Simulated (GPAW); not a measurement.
## AlN: second-harmonic generation and kin

Wanted: χ(2) of AlN below and across the gap. The cell comes from an older database entry, whose edges can differ from later determinations, mostly by under a per cent.

Program: GPAW 26.7.0. Level of theory: DFT, PBE, plane-wave PAW (GPAW data sets), scalar-relativistic, independent-particle second-harmonic generation. Results are calculated unless marked as measured.

The database entry behind the starting cell differs from later determinations by our own check (inner coordinate u about 0.002 short), so it need not match the best structure at ambient conditions.

## (1) Set-up

It takes space group P6_3mc (No. 186, hexagonal). The conventional cell has a = 3.113 Å, b = 3.113 Å, c = 4.981 Å, α = 90.00°, β = 90.00°, γ = 120.00°. Al has 4 N at 1.89 Å nearest. Nearest to N lie 4 Al at 1.89 Å. Farther neighbours and most contacts between anions are not listed.

## (2) Ground state

First the ground state: is it a metal or has it a gap?

This step: DFT, PBE, plane-wave PAW (GPAW data sets), scalar-relativistic, ground state (GPAW 26.7.0).

gs.py reads:

```python
from ase import Atoms
from ase.dft.bandgap import bandgap
from gpaw import GPAW, PW, FermiDirac

atoms = Atoms(['Al', 'Al', 'N', 'N'],
              cell=[[3.113000000011, 0.000000000000, 0.000000000000],
                    [-1.556500000006, 2.695937081990, 0.000000000000],
                    [0.000000000000, 0.000000000000, 4.981000000000]],
              scaled_positions=[[0.666666666667, 0.333333333333, 0.500000000000],
                                [0.333333333333, 0.666666666667, 0.000000000000],
                                [0.666666666667, 0.333333333333, 0.880000000000],
                                [0.333333333333, 0.666666666667, 0.380000000000]],
              pbc=[True, True, True])
atoms.calc = GPAW(mode=PW(500), xc='PBE', kpts={'size': (8, 8, 5), 'gamma': True},
                  occupations=FermiDirac(0.05), maxiter=150, txt='gs.txt')
print('energy (eV)', atoms.get_potential_energy())
print('Fermi level (eV)', atoms.calc.get_fermi_level())
print('valence electrons', atoms.calc.get_number_of_electrons())
print('gap (eV)', bandgap(atoms.calc, output=None)[0])
print('direct gap (eV)', bandgap(atoms.calc, direct=True, output=None)[0])
atoms.calc.write('gs.gpw')
```

On the command line:

```console
> OMP_NUM_THREADS=1 python gs.py
```

Numbers of over 12 decimals in the logs are rounded to 6 here.

The log of the run:

```text
__  _  _
 | _ |_)|_||  |
 |__||  | ||/\| - 26.7.0

Versions:
  Python: 3.12.14
  ASE:    3.29.0
  Numpy:  2.5.5
  Scipy:  1.18.1
  Libxc:  7.0.0

Input parameters:
  mode=PW(ecut=500.0),
  kpts=MonkhorstPack(size=(8, 8, 5), gamma=True),
  maxiter=150,
  occupations=Occupations(name='fermi-dirac', width=0.05, fixmagmom=False),
  xc=XC(name='PBE')

Diagonalizing LCAO Hamiltonian
Converting LCAO to pw mode

           N

[...]
|          1 |        -6.970 |     2.000 |
|          2 |         0.162 |     2.000 |
[...]
|         12 |        17.302 |     0.000 |
|         13 |        19.295 |     0.000 |

Gap: 4.135 eV
Transition (v -> c):
  (s=0, k=0, n=7, [0.00, 0.00, 0.00]) -> (s=0, k=0, n=8, [0.00, 0.00, 0.00])
No difference between direct/indirect transitions

--- standard output ---
energy (eV) -28.521904
Fermi level (eV) 7.090323
valence electrons 16.0
gap (eV) 4.135038
direct gap (eV) 4.135038
[key lines of the parts left out:]
Converged in 8 steps
Free energy:     -28.521904
dipole moment: (0.000002, -0.000002, -6.805620)  # |e|*Ang
```

Elapsed: 9.9 s, on 1 thread of Arm Neoverse V2, shared host; peak memory 0.15 GiB.

Numbers from this step:

```
energy                 : -28.52 eV
Fermi energy           : 7.090 eV
gap on the k-mesh      : 4.135 eV
direct gap on the mesh : 4.135 eV
electrons              : 16
```

There is a gap, 4.14 eV on this mesh (points off the mesh can give less).

## (3) Momentum matrix elements

Second-order sums need momentum matrix elements between all pairs of bands on a mesh that isn't folded by the point group.

This step: DFT, PBE, plane-wave PAW (GPAW data sets), scalar-relativistic, bands at fixed density, momentum matrix elements (GPAW 26.7.0).

nlo.py reads:

```python
from ase.dft.bandgap import bandgap
from gpaw import GPAW, FermiDirac
from gpaw.nlopt.matrixel import make_nlodata

calc = GPAW('gs.gpw').fixed_density(kpts={'size': (10, 10, 6), 'gamma': False}, nbands=34, convergence={'bands': 28},
                                    occupations=FermiDirac(0.001), symmetry={'point_group': False, 'time_reversal': True}, txt='nlo.txt')
print('gap (eV)', bandgap(calc, output=None)[0])
print('direct gap (eV)', bandgap(calc, direct=True, output=None)[0])
print('top band over the Fermi level (eV)', min(calc.get_eigenvalues(kpt=k)[27] for k in range(len(calc.get_ibz_k_points()))) - calc.get_fermi_level())
calc.write('nlo.gpw', mode='all')
make_nlodata('nlo.gpw', ni=0, nf=28).write('mml.npz')
```

On the command line:

```console
> OMP_NUM_THREADS=1 python nlo.py
```

The log of the run:

```text
Diagonalizing LCAO Hamiltonian
Converting LCAO to pw mode
convergence criteria:
- Maximum integral of absolute [eigenst]ate change: 4e-08 eV^2 / valence electron
maximum number of iterations: 150

SCF iterations
|iter     |      energy | eigst |  dens |
|iter:   1||             | +2.88 |       |
|iter:   2||             | +1.35 |       |
|iter:   3||             | -0.25 |       |
[...]
|iter:   8||             | -6.52 |       |
|iter:   9||             | -7.38 |       |
|iter:  10||             | -8.05c|       |
SCF steps: 10
  __  _  _
 | _ |_)|_||  |
[...]
Versions:
  Python: 3.12.14
  ASE:    3.29.0
  Numpy:  2.5.5
  Scipy:  1.18.1
  Libxc:  7.0.0

Input parameters:
  mode=PW(ecut=500.0),
  convergence={'bands': 28},
  gpts=array([18, 18, 27]),
  kpts=MonkhorstPack(size=(10, 10, 6), gamma=False),
  maxiter=150,
  nbands=34,
  occupations=Occupations(name='fermi-dirac', width=0.001, fixmagmom=False),
  parallel={},
  symmetry=Symmetry(point_group=False),
  xc=XC(name='PBE')

--- standard output ---
gap (eV) 4.541335
direct gap (eV) 4.541335
top band over the Fermi level (eV) 24.250990
At least 0.02 GB of memory is required on master.
Calculating momentum matrix elements for spin channel 0.
12.415981s |----------------------------------------| Time: 6.155s
```

Wall time 3.1 min (1 thread); peak memory 0.44 GiB.

Read-outs, printed or worked out from the files:

```
direct gap on the mesh : 4.541 eV
```

## (4) Second-harmonic generation

The second-order response, which needs sums over three bands.

This step: DFT, PBE, plane-wave PAW (GPAW data sets), scalar-relativistic, independent-particle second-harmonic generation (GPAW 26.7.0).

shg.py reads:

```python
import numpy as np
from gpaw.mpi import world
from gpaw.nlopt.basic import NLOData
from gpaw.nlopt.shg import get_shg

nlodata = NLOData.load('mml.npz', comm=world)
w = np.linspace(0.05, 6, 121)
for pol in ['xxz', 'zxx', 'zzz']:
    x = get_shg(nlodata, freqs=w, eta=0.05, pol=pol, eshift=0, gauge='lg', out_name=f'shg_{pol}.npy')
    np.savetxt(f'shg_{pol}.txt', np.c_[w, x[1].real * 1e12, x[1].imag * 1e12], fmt='%.5g', header='eV, Re and Im chi(2) in pm/V')
```

On the command line:

```console
> OMP_NUM_THREADS=1 python shg.py
```

The log of the run:

```text

--- standard output ---
Calculating SHG spectrum (in 1 cores).
Calculation in the lg gauge for element xxz.
At least 64.60 MB of memory is required.
50.624084s |----------------------------------------| Time: 25.099s

Calculating SHG spectrum (in 1 cores).
Calculation in the lg gauge for element zxx.
At least 64.60 MB of memory is required.
50.252080s |----------------------------------------| Time: 25.087s

Calculating SHG spectrum (in 1 cores).
Calculation in the lg gauge for element zzz.
At least 64.60 MB of memory is required.
50.591183s |----------------------------------------| Time: 25.158s
```

Wall time 76 s (1 thread); peak memory 0.1 GiB.

Read-outs, printed or worked out from the files:

```
largest chi(2) component at low energy : 8.853 pm/V
largest chi(2) at a resonance          : 216.2 pm/V
```

Sum at mesh points, not converged in k. |χ(2)(−2ω;ω,ω)| against pump photon energy:

| pump photon energy (eV) | xxz (pm/V) | zxx (pm/V) | zzz (pm/V) |
| --- | --- | --- | --- |
| 0.25 | 1.04 | 0.331 | 8.92 |
| 0.50 | 1.07 | 0.343 | 9.13 |
| 0.75 | 1.12 | 0.363 | 9.51 |
| 1.00 | 1.19 | 0.390 | 10.1 |
| 1.25 | 1.30 | 0.418 | 10.9 |
| 1.50 | 1.46 | 0.431 | 12.1 |
| 1.75 | 1.68 | 0.366 | 13.8 |
| 2.00 | 2.05 | 0.304 | 16.6 |
| 2.25 | 3.08 | 9.52 | 21.7 |
| 2.50 | 8.43 | 3.82 | 21.3 |
| 2.75 | 7.91 | 6.06 | 28.6 |
| 3.00 | 19.8 | 12.7 | 56.7 |
| 3.25 | 38.1 | 20.1 | 71.6 |
| 3.50 | 34.4 | 20.4 | 53.4 |
| 3.75 | 26.5 | 56.2 | 85.8 |
| 4.00 | 36.8 | 30.7 | 70.6 |
| 4.25 | 28.2 | 55.4 | 51.1 |
| 4.50 | 45.5 | 63.9 | 37.5 |
| 4.75 | 18.1 | 65.1 | 66.7 |
| 5.00 | 35.0 | 69.9 | 35.6 |
| 5.25 | 43.3 | 60.7 | 60.4 |
| 5.50 | 48.5 | 59.5 | 69.3 |
| 5.75 | 58.9 | 62.9 | 158 |
| 6.00 | 70.2 | 102 | 152 |

## (5) Results

| Item | Value |
| --- | --- |
| largest chi(2) component at low energy (second-harmonic generation, zzz) | 8.85 pm/V |

In words: The largest component at low energy is 8.85 pm/V; the highest resonance of the components run reaches 216 pm/V on the program's fine grid, a height that hangs on mesh and broadening. Heights and fine structure depend on the k-mesh and the broadening typed. These are independent-particle sums without local fields or excitons, and a gap that is too small makes χ(2) too large. Far below the gap xxz and zxx should agree (Kleinman symmetry); they don't here, so these values are doubtful. Second-order sums converge slowly in k, and this mesh is coarse, so single components can be off by a large factor. Besides steps told in other documents, this task had 1 run with a known fault of program or setting; those not told in a step above aren't shown.

[Machine, clock and banner lines and Python warnings are left out of the logs.]

[Logs are printed without paths, hosts, clocks, repeated set-up lines and the standing remarks that a program may print on its own settings, such as how far it seeks lower states.]

[Hosts, paths, dates, database ids (printed as entryN), source tags and the programs' standing remarks are cut or masked in the printed files.]
